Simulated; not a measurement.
# Angle-resolved view of the (100) face of fcc Ag (6-atom slab), part 2 of 3

How far below the vacuum do the levels of the (100) face of fcc Ag (6-atom slab) lie, and where along the normal do they sit?

From the literature, measured:
- Work function, bare Ag(001) substrate: 4.36 eV (photoemission secondary electron cut-off; sputtered and annealed single crystal in UHV). “Tunable Energy Level Alignment in the Multilayers of Carboxylic Acids on Silver”, 2022, arxiv:2204.02141.
- Work function, clean Ag(100) surface: 4.38 eV (synchrotron photoelectron spectroscopy, secondary electron cut-off; sputtered and annealed single crystal in UHV). “Robust Dipolar Layers between Organic Semiconductors and Silver for Energy-Level Alignment”, 2023, arxiv:2312.08233.
- Work function, clean Ag(100): 4.64 eV (photoelectric measurement; bulk silver surface, earlier work; Literature value quoted for comparison). Quoted in “Spatial inhomogeneity and temporal dynamics of a 2D electron gas in interaction with a 2D adatom gas”, 2016, arxiv:1610.05007.

DFT, PBE, plane-wave PAW, default files, scalar-relativistic (the session's first sound run).

So far: The structure; Bands by layer.

## Step 2: Bands by layer (continued)

Shapes are the site's partial DOS without matrix elements, which overweights lines from ligand s bands. The intensity, Ag L-beta2 by emission energy less the core level's binding energy, zero at the Fermi level; read off at these points:

emission energy less the core level's binding energy (eV), intensity, Ag L-beta2 (% of the unpolarised maximum) and a bar:
```
   -9.000       10.5 #
   -8.750       11.7 #
   -8.500       13.2 ##
   -8.250       15.0 ##
   -8.000       17.1 ###
   -7.750       19.7 ####
   -7.500       22.9 #####
   -7.250       26.8 ######
   -7.000       31.5 ########
   -6.750       37.3 ##########
   -6.500       44.2 ############
   -6.250       52.0 ##############
   -6.000       60.3 #################
   -5.750       68.7 ####################
   -5.500       76.7 ######################
   -5.250       83.8 #########################
   -5.000       89.9 ###########################
   -4.750       94.6 ############################
   -4.500       98.0 #############################
   -4.250       99.7 ##############################
   -4.125      100.0 ##############################
   -4.000       99.7 ##############################
   -3.750       97.8 #############################
   -3.500       93.8 ############################
   -3.250       87.7 ##########################
   -3.000       79.6 #######################
   -2.750       70.3 ####################
   -2.500       60.7 #################
   -2.250       51.7 ##############
   -2.000       43.7 ############
   -1.750       37.0 #########
   -1.500       31.4 ########
   -1.250       26.9 ######
   -1.000       23.3 #####
   -0.750       20.2 ####
   -0.500       17.7 ###
   -0.250       15.5 ##
    0.000       13.7 ##
    0.250       12.2 #
    0.500       10.9 #
    0.750        9.7 #
    1.000        8.8 
    1.250        7.9
```

Shapes are the site's partial DOS without matrix elements, which overweights lines from ligand s bands. Emission peaks, by row:

```tsv
line	energy (eV)	height (%)
Ag L-beta2	-4.1	100
```

The broadened DOS, unweighted empty DOS by E, zero at the Fermi level; read off at these points:

E (eV), broadened DOS, unweighted empty DOS (states/eV/cell) and a bar:
```
    -0.93       0.00 
    -0.72       0.00 
    -0.53       0.01 
    -0.33       0.12 #
    -0.12       0.48 #####
    -0.03       0.76 ########
     0.07       1.06 ###########
     0.28       1.51 ################
     0.47       1.72 ##################
     0.68       1.81 ###################
     0.88       1.85 ###################
     1.07       1.89 ####################
     1.18       1.90 ####################
     1.27       1.88 ####################
     1.48       1.80 ###################
     1.68       1.77 ###################
     1.88       1.78 ###################
     1.98       1.78 ###################
     2.17       1.72 ##################
     2.38       1.66 #################
     2.58       1.71 ##################
     2.77       1.90 ####################
     2.98       2.14 #######################
     3.17       2.31 ########################
     3.27       2.33 #########################
     3.38       2.31 ########################
     3.58       2.14 ######################
     3.77       1.94 ####################
     3.98       1.90 ####################
     4.17       2.12 ######################
     4.38       2.50 ##########################
     4.58       2.76 #############################
     4.78       2.86 ##############################
```

The spectra weight each projected shell by its atomic cross section (Dirac–Hartree–Slater) and angular factor, for linear light with the analyser at 10° from the polarisation. Broadening, on top of any smearing of the DOS itself: a Gaussian of 0.45 eV and a Lorentzian of 0.05 eV plus 0.03 times the binding energy (full widths), Fermi edge at 300 K. Each atom is damped by exp[−depth/(λ cos θ)], θ = 60° from the normal, λ from the universal curve. Curves are cut 10 eV under the photon energy, above any shell that the free atom's threshold puts out of reach, or at the lower edge of the window: 9.2 eV at 21.2 eV, 9.2 eV at 40.8 eV, 9.2 eV at 600 eV, 9.2 eV at 1486.7 eV and 9.2 eV at 5950 eV. A star in tables and legends marks shells that hold the states left over by the projection (1.0 % of the filled ones), a stand-in for orbitals that the files don't project on. Dipole terms alone, which is rough above 3 keV; no background, satellites or final-state effects.

How the area divides among the shells (%):

```tsv
shell	21.2 eV	40.8 eV	600 eV	1486.7 eV	5950 eV
Ag 5s	0.2	0.1	0.9	1.7	11.2
Ag 4d	99.6	99.9	99.0	98.2	88.6
```

Cross sections used, in Mb an electron:

```tsv
shell	21.2 eV	40.8 eV	600 eV	1486.7 eV	5950 eV
Ag 5s	0.011	0.022	0.0013	2.7e-4	1.9e-5
Ag 4d	1.9	3.6	0.018	0.0021	2.5e-5
```

Regions along c: top from 13.7 to 20.8 Å, middle from 9.5 to 13.7 Å.

States with weight above 0.08 nearest the zero at (½,0) of the zone, within the window kept, -7.4 to 1.4 eV (levels that the program groups as degenerate share a row):

```tsv
E (eV)	weight, total	weight, top	weight, middle
-5.13	2.00	0.69	0.61
-4.34	2.00	0.62	0.76
-3.62	2.00	0.91	0.19
-3.56	2.00	0.51	0.99
-3.27	2.00	0.94	0.11
-3.06	2.00	0.56	0.89
-3.03	2.00	0.55	0.89
-2.71	2.00	1.00	0.01
-2.71	2.00	0.00	2.00
-2.47	2.00	1.00	0.00
```

States with weight above 0.08 nearest the zero at Γ of the zone, within the window kept, -7.4 to 1.4 eV (levels that the program groups as degenerate share a row):

```tsv
E (eV)	weight, total	weight, top	weight, middle
-3.33	1.00	0.35	0.29
-3.12	1.00	0.17	0.66
-3.08	1.00	0.35	0.29
-3.07	2.00	0.94	0.12
-2.98	1.00	0.49	0.02
-2.95	1.00	0.41	0.19
-2.84	2.00	0.56	0.88
-1.42	1.00	0.35	0.29
0.33	1.00	0.44	0.12
1.26	1.00	0.38	0.24
```

States with weight above 0.08 nearest the zero at (0,½) of the zone, within the window kept, -7.4 to 1.4 eV (levels that the program groups as degenerate share a row):

```tsv
E (eV)	weight, total	weight, top	weight, middle
-4.22	2.00	0.61	0.78
-4.02	2.00	0.75	0.49
-3.55	2.00	0.88	0.23
-3.46	2.00	0.53	0.94
-3.19	2.00	0.93	0.14
-3.05	2.00	0.60	0.80
-3.03	2.00	0.59	0.82
-0.46	2.00	0.29	1.43
-0.36	2.00	0.78	0.44
0.20	2.00	0.94	0.12
```

States with weight above 0.08 nearest the zero at (½,½) of the zone, within the window kept, -7.4 to 1.4 eV (levels that the program groups as degenerate share a row):

```tsv
E (eV)	weight, total	weight, top	weight, middle
-4.22	2.00	0.61	0.78
-4.02	2.00	0.75	0.49
-3.55	2.00	0.88	0.23
-3.46	2.00	0.53	0.94
-3.19	2.00	0.93	0.14
-3.05	2.00	0.60	0.80
-3.03	2.00	0.59	0.82
-0.46	2.00	0.29	1.43
-0.36	2.00	0.78	0.44
0.20	2.00	0.94	0.12
```

The largest force component on a free atom is 0.019 eV/Å, so the atoms are at rest for these settings too. At the Fermi level the DOS is 1.80 states/eV a cell.

## Step 3: With spin–orbit coupling

This step: DFT, PBE, plane-wave PAW, default files, with spin-orbit coupling.

Spin–orbit coupling splits and shifts levels of heavy atoms, so the bands are solved again with spinors.

input.yaml reads:

```yaml
crystal:
  lattice:
    - [2.8888847545, 0.0, 0.0]
    - [-2.8888847545, 2.8888847545, 0.0]
    - [0.0, 0.0, 23.21375]
  atoms:
    - { symbol: Ag, position: [1.0, 1.0, 0.7249478479] }
    - { symbol: Ag, position: [1.0, 0.5, 0.6352966912] }
    - { symbol: Ag, position: [1.0, 1.0, 0.543998708] }
    - { symbol: Ag, position: [1.0, 0.5, 0.456001292] }
    - { symbol: Ag, position: [1.0, 1.0, 0.3647033088] }
    - { symbol: Ag, position: [1.0, 0.5, 0.2750521521] }
kpoints:
  mp_grid: { grid: [18, 18, 1] }
  band_path:
    path:
      - [[0.5, 0.0, 0.0], [0.0, 0.0, 0.0], [0.0, 0.5, 0.0]]
      - [[0.5, 0.5, 0.0], [0.0, 0.0, 0.0], [0.5, -0.5, 0.0]]
    npoints: 15
scf:
  occupations: { method: fermi_dirac, width: 0.05 }
  n_extra_bands: 16
hamiltonian:
  xc: pbe
  pseudopotentials: { kind: paw_fr }
output:
  forces: true
  write_potential: true
  volumetric_format: []
  fatbands: true
magnetization:
  noncollinear: true
  spin_orbit: true
```

On the command line:

```sh
> dft run input.yaml --threads 8 --pin off --max-ram 20480MiB --backend cpu --events-out ev --progress --plain --runs-dir out
```

Numbers of over 12 decimals in the logs are rounded to 6 here.

The program printed:

```text
[...]
non-collinear run that drives no moment, with spin-orbit: no starting moment large enough to seed its density (crystal.atoms[].spin), no starting occupations that ask for one, no magnetisation constraint and no magnetic field, so the semilocal B_xc is pinned to zero
Crystal: 6 atoms, lattice volume = 193.734 Å³
Basis set: ecut = 420 eV, 3769 PW (Γ), exchange–correlation on 40×60×320 points (8 copies of the dense FFT grid, shifted against one another)
Bands: 130, of which v1, the nominal top of the filled ones, is band 114 counted from 1 (113 counted from 0)
Symmetry: 16 space group operations + 16 with time reversal
[...]
k-points: 55 of 324
Projection manifold: j_resolved (fully-relativistic pseudo-atomic orbitals)
[...]
SCF iter   1: F=—  HF=-45557.833889 eV  |F-HF|=—  |Δ(HF+E_count)|=         —  Δρ=4.63e-2  dr2=4.80e0  dr2_m=0.00e0 (ungated)  ethr=3.10e-3  |M|=0.00e0 ∫|m|=0.00e0 μB  |m|>n=0.0e0 m-floor=0.0e0 τ_xc=0.0e0  β_m=1.00  ⟨swp⟩=10.9  Hψ=19427  notcnv=0  defer=158
[...]
spin=Noncollinear: LDOS preconditioning applied to the charge; magnetization (m_x, m_y, m_z) channels mix plain (no charge-response kernel on spin).
SCF iter   2: F=—  HF=-45558.568443 eV  |F-HF|=—  |Δ(HF+E_count)|=   7.35e-1  Δρ=6.55e-2  dr2=6.73e0  dr2_m=0.00e0 (ungated)  ethr=3.10e-3  |M|=0.00e0 ∫|m|=0.00e0 μB  |m|>n=0.0e0 m-floor=0.0e0 τ_xc=0.0e0  β_m=0.60  ⟨swp⟩=2.5  Hψ=7860  notcnv=0  defer=414
[...]
SCF iter   9: F=-45556.553678 eV  HF=-45556.553678 eV  |F-HF|=6.78e-9  |Δ(HF+E_count)|=   2.26e-8  Δρ=2.13e-6  dr2=2.02e-8  dr2_m=0.00e0 (ungated)  ethr=8.77e-11  |M|=0.00e0 ∫|m|=0.00e0 μB  |m|>n=0.0e0 m-floor=0.0e0 τ_xc=0.0e0  ⟨swp⟩=17.8  Hψ=28251  notcnv=0
SCF 1 converged in 9 iterations: F = -45556.553678 eV  dr2 = 2.02e-8
[...]
NSCF: frozen V_eff on 62 k-points
[...]
SCF converged after 9 iterations
Magnetization: |M| = 0.0000 μB,  M = (+0.0000, +0.0000, +0.0000) μB
Absolute magnetization: 0.0000 μB (∫|m|)
  site 0: m = (+0.0000, +0.0000, +0.0000) μB, |m| = 0.0000 μB  (R = 1.19 Å)
  site 1: m = (+0.0000, +0.0000, +0.0000) μB, |m| = 0.0000 μB  (R = 1.19 Å)
  site 2: m = (+0.0000, +0.0000, +0.0000) μB, |m| = 0.0000 μB  (R = 1.19 Å)
  site 3: m = (+0.0000, +0.0000, +0.0000) μB, |m| = 0.0000 μB  (R = 1.19 Å)
  site 4: m = (+0.0000, +0.0000, +0.0000) μB, |m| = 0.0000 μB  (R = 1.19 Å)
  site 5: m = (+0.0000, +0.0000, +0.0000) μB, |m| = 0.0000 μB  (R = 1.19 Å)
Free energy (F): -45556.553678 eV
[...]
Internal energy: -45556.538295 eV  (E = F + TS)
E sigma→0 (E₀):  -45556.545986 eV
Entropy (-TS):   -0.015383 eV (-2.564 meV/atom)
Fermi energy:    7.178780 eV
[...]
--- Forces (eV/Å), atoms counted from 1 ---
  atom   1  Ag     0.00000000     0.00000000    -0.01221952
  atom   2  Ag     0.00000000     0.00000000     0.02060437
  atom   3  Ag    -0.00000000     0.00000000     0.22576584
  atom   4  Ag    -0.00000000     0.00000000    -0.22576584
  atom   5  Ag     0.00000000     0.00000000    -0.02060437
  atom   6  Ag     0.00000000     0.00000000     0.01221952
  max |Σ_I F_I| component: 6.94e-18 eV/Å
--- Band table (eV; the first three rows and the last of 55) ---
  k-point 0: bands = [... 110 lower, 4.2260, 4.2260, 4.3932, 4.3932, 4.5626, 4.5626, 5.7676, 5.7676, ... 12 higher]
  k-point 1: bands = [... 110 lower, 4.2791, 4.2791, 4.4474, 4.4474, 4.5149, 4.5149, 5.8975, 5.8975, ... 12 higher]
  k-point 2: bands = [... 110 lower, 4.3051, 4.3051, 4.4422, 4.4422, 4.6957, 4.6957, 6.2167, 6.2167, ... 12 higher]
  k-point 54: bands = [... 110 lower, 9.3240, 9.3240, 10.4679, 10.4679, 10.4679, 10.4679, 11.9139, 11.9139, ... 12 higher]
```

It took 2.5 min on 8 threads of Arm Neoverse V2, shared host; peak memory 3.3 GiB.

Numbers from this step:

| Quantity | Value |
| --- | --- |
| free energy | -45556.5537 eV |
| energy at zero smearing | -45556.5460 eV |
| smearing term TS | 0.01538 eV |
| Fermi energy | 7.179 eV |
| work function, upper face | 4.278 eV |
| work function, lower face | 4.278 eV |

The electronic bands at the labelled points (eV, zero at the Fermi level; # counts the bands kept):

```tsv
point	#33	#34	#37	#38	#39	#40	#41	#42
(½,0)	2.15	2.15	3.29	3.29	3.29	3.29	4.74	4.74
0.47 of the way	-2.86	-2.86	-1.10	-1.10	0.28	0.28	1.89	1.89
Γ	-2.97	-2.97	-2.79	-2.79	-2.62	-2.62	-1.41	-1.41
0.47 of the way	-2.91	-2.91	-2.85	-2.85	-1.65	-1.65	0.05	0.05
(0,½)	-0.45	-0.45	-0.36	-0.36	-0.36	-0.36	0.19	0.19
jump to (½,½)	-0.45	-0.45	-0.36	-0.36	-0.36	-0.36	0.19	0.19
0.47 of the way	-0.02	-0.02	1.41	1.41	1.70	1.70	2.14	2.14
Γ	-2.97	-2.97	-2.79	-2.79	-2.62	-2.62	-1.41	-1.41
0.47 of the way	-2.91	-2.91	-2.85	-2.85	-1.65	-1.65	0.05	0.05
(½,−½)	-0.45	-0.45	-0.36	-0.36	-0.36	-0.36	0.19	0.19
```

Side by side:

```tsv
quantity	this run	base run	difference
work function, upper face (eV)	4.2781	4.2744	0.00370
work function, lower face (eV)	4.2781	4.2744	0.00370
```

Of the bands kept, 10 cross the Fermi level on this path (spinor bands, one electron each).

## Step 4: Constant-energy maps

This step: DFT, PBE, plane-wave PAW, default files, scalar-relativistic.

Analysers record intensity over the zone at fixed energy, so the same weights are taken on a square grid of wave vectors.

input.yaml reads:

```yaml
crystal:
  lattice:
    - [2.8888847545, 0.0, 0.0]
    - [-2.8888847545, 2.8888847545, 0.0]
    - [0.0, 0.0, 23.21375]
  atoms:
    - { symbol: Ag, position: [1.0, 1.0, 0.7249478479] }
    - { symbol: Ag, position: [1.0, 0.5, 0.6352966912] }
    - { symbol: Ag, position: [1.0, 1.0, 0.543998708] }
    - { symbol: Ag, position: [1.0, 0.5, 0.456001292] }
    - { symbol: Ag, position: [1.0, 1.0, 0.3647033088] }
    - { symbol: Ag, position: [1.0, 0.5, 0.2750521521] }
kpoints:
  mp_grid: { grid: [18, 18, 1] }
scf:
  occupations: { method: fermi_dirac, width: 0.05 }
  n_extra_bands: 8
hamiltonian:
  xc: pbe
  pseudopotentials: { kind: paw }
output:
  forces: true
  write_potential: true
  volumetric_format: []
  eigenstates:
    kpoints:
      - [0.123199, 0.0, 0.0]
      - [0.2108791, -0.0876801, 0.0]
      - [0.2985592, -0.1753602, 0.0]
      - [0.3862393, -0.2630403, 0.0]
      - [0.4739194, -0.3507204, 0.0]
      - [-0.4384005, -0.4384005, 0.0]
      # [... 58 more points ...]
      - [0.0, -0.0876801, 0.0]
      - [0.0, 0.0, 0.0]
    e_range: [-3.0, 1.5]
    unfold:
      supercell_matrix: [[1, 0, 0], [0, 1, 0], [0, 0, 1]]
      layers:
        axis: 3
        edges: [0.102741, 0.410353, 0.410453, 0.589547, 0.589647, 0.897259]
```

The program printed:

```text
[...]
Crystal: 6 atoms, lattice volume = 193.734 Å³
Basis set: ecut = 420 eV, 3769 PW (Γ), exchange–correlation on 40×60×320 points (8 copies of the dense FFT grid, shifted against one another)
Bands: 65, of which v1, the nominal top of the filled ones, is band 57 counted from 1 (56 counted from 0)
Symmetry: 16 space group operations
[...]
k-points: 55 of 324
[...]
SCF iter   1: F=—  HF=-45542.448579 eV  |F-HF|=—  |Δ(HF+E_count)|=         —  Δρ=1.34e-3  dr2=5.06e-2  ethr=1.77e-3  ⟨swp⟩=6.6  Hψ=13390  notcnv=0  defer=12
[...]
SCF iter   7: F=-45542.449344 eV  HF=-45542.449344 eV  |F-HF|=2.52e-9  |Δ(HF+E_count)|=   1.08e-8  Δρ=2.19e-6  dr2=6.84e-9  ethr=8.77e-11  ⟨swp⟩=15.7  Hψ=27023  notcnv=0
SCF 1 converged in 7 iterations: F = -45542.449344 eV  dr2 = 6.84e-9
[...]
SCF converged after 7 iterations
Free energy (F): -45542.449344 eV
[...]
Internal energy: -45542.434012 eV  (E = F + TS)
E sigma→0 (E₀):  -45542.441678 eV
Entropy (-TS):   -0.015332 eV (-2.555 meV/atom)
Fermi energy:    7.177911 eV
[...]
--- Forces (eV/Å), atoms counted from 1 ---
  atom   1  Ag     0.00000000     0.00000000    -0.00354844
  atom   2  Ag     0.00000000     0.00000000     0.01919112
  atom   3  Ag    -0.00000000    -0.00000000     0.22638278
  atom   4  Ag    -0.00000000    -0.00000000    -0.22638278
  atom   5  Ag     0.00000000     0.00000000    -0.01919112
  atom   6  Ag     0.00000000     0.00000000     0.00354844
  max |Σ_I F_I| component: 6.07e-18 eV/Å
--- Band table (eV; the first three rows and the last of 55) ---
  k-point 0: bands = [... 53 lower, 4.1118, 4.2010, 4.2262, 4.3420, 4.3420, 5.7624, 7.5096, 8.4417, ... 4 higher]
  k-point 1: bands = [... 53 lower, 4.1705, 4.2037, 4.2343, 4.3470, 4.3500, 5.8921, 7.6173, 8.5800, ... 4 higher]
  k-point 2: bands = [... 53 lower, 4.1082, 4.1287, 4.2315, 4.3436, 4.6577, 6.2117, 7.9173, 8.9635, ... 4 higher]
  k-point 54: bands = [... 53 lower, 4.7103, 9.3439, 9.3439, 10.4889, 10.4889, 11.9442, 11.9442, 13.7021, ... 4 higher]
```

Run time: 10 s. Hardware: 8 threads; peak memory 1.1 GiB.

Numbers from this step:

```
free energy               : -45542.4493 eV
energy at zero smearing   : -45542.4417 eV
smearing term TS          : 0.01533 eV
Fermi energy              : 7.178 eV
work function, upper face : 4.274 eV
work function, lower face : 4.274 eV
```

A(k, E = +0.00 eV), top over kx and ky. Zero: Fermi level; centre [0, 0, 0]; axes [1, 0, 0], [0, 1, 0].

Values in eV⁻¹, 12 rows by 16 columns, each cell a mean:
```
0.07 0.18 0.14 0.14 0.28 0.20 0.42 0.39 0.39 0.42 0.20 0.28 0.14 0.14 0.18 0.07
0.13 0.28 0.09 0.04 0.08 0.07 0.11 0.24 0.24 0.11 0.07 0.08 0.04 0.09 0.28 0.13
0.13 0.08 0.03 0.01 0.04 0.19 0.64 0.88 0.88 0.64 0.19 0.04 0.01 0.03 0.08 0.13
0.44 0.07 0.09 0.03 0.11 0.19 0.09 0.06 0.06 0.09 0.19 0.11 0.03 0.09 0.07 0.44
0.27 0.06 0.05 0.53 0.17 0.09 0.05 0.05 0.05 0.05 0.09 0.17 0.53 0.05 0.06 0.27
0.29 0.43 0.24 1.05 0.07 0.04 0.06 0.03 0.03 0.06 0.04 0.07 1.05 0.24 0.43 0.29
0.29 0.43 0.24 1.05 0.07 0.04 0.06 0.03 0.03 0.06 0.04 0.07 1.05 0.24 0.43 0.29
0.27 0.06 0.05 0.53 0.17 0.09 0.05 0.05 0.05 0.05 0.09 0.17 0.53 0.05 0.06 0.27
0.44 0.07 0.09 0.03 0.11 0.19 0.09 0.06 0.06 0.09 0.19 0.11 0.03 0.09 0.07 0.44
0.13 0.08 0.03 0.01 0.04 0.19 0.64 0.88 0.88 0.64 0.19 0.04 0.01 0.03 0.08 0.13
0.13 0.28 0.09 0.04 0.08 0.07 0.11 0.24 0.24 0.11 0.07 0.08 0.04 0.09 0.28 0.13
0.07 0.18 0.14 0.14 0.28 0.20 0.42 0.39 0.39 0.42 0.20 0.28 0.14 0.14 0.18 0.07
```
Columns: kx (Å⁻¹) from -1.91 to 1.91; rows upwards: ky (Å⁻¹) from -1.91 to 1.91.

A(k, E = -0.50 eV), top over kx and ky. Zero: Fermi level; centre [0, 0, 0]; axes [1, 0, 0], [0, 1, 0].

Ten even steps from '0' (0.01 eV⁻¹) to '9' (2.08 eV⁻¹):
```
401010000101000010104
000001000000000100000
104200000000000002401
002000003000300000200
100000003929300000001
010000012808210000010
000000000040000000000
000001003000300100000
000332030070030233000
100098000000000890001
000020407000704020000
100098000000000890001
000332030070030233000
000001003000300100000
000000000040000000000
010000012808210000010
100000003929300000001
002000003000300000200
104200000000000002401
000001000000000100000
401010000101000010104
```
Columns: kx (Å⁻¹) from -1.91 to 1.91; rows upwards: ky (Å⁻¹) from -1.91 to 1.91.

Levels are drawn here with a half width of 0.05 eV, so heights of A(k,E) don't compare between steps with other widths.

In the map at +0.00 eV the intensity peaks 1.16 Å⁻¹ from the map's centre (the map runs past the first zone), and 12 % of the points pass 30 % of that peak; the grid step of 0.19 Å⁻¹ is coarse against sharp contours.

(Part 2 of 3 ends here.)

[Logs are printed without paths, hosts, clocks, repeated set-up lines and the standing remarks that a program may print on its own settings, such as how far it seeks lower states.]

[Hosts, paths, dates, database ids (printed as entryN), source tags and the programs' standing remarks are cut or masked in the printed files.]

[Maps of the electrostatic potential energy from the program leave out the sawtooth potential of an applied field or a dipole correction, so their vacuum need not be flat; work functions include it.]
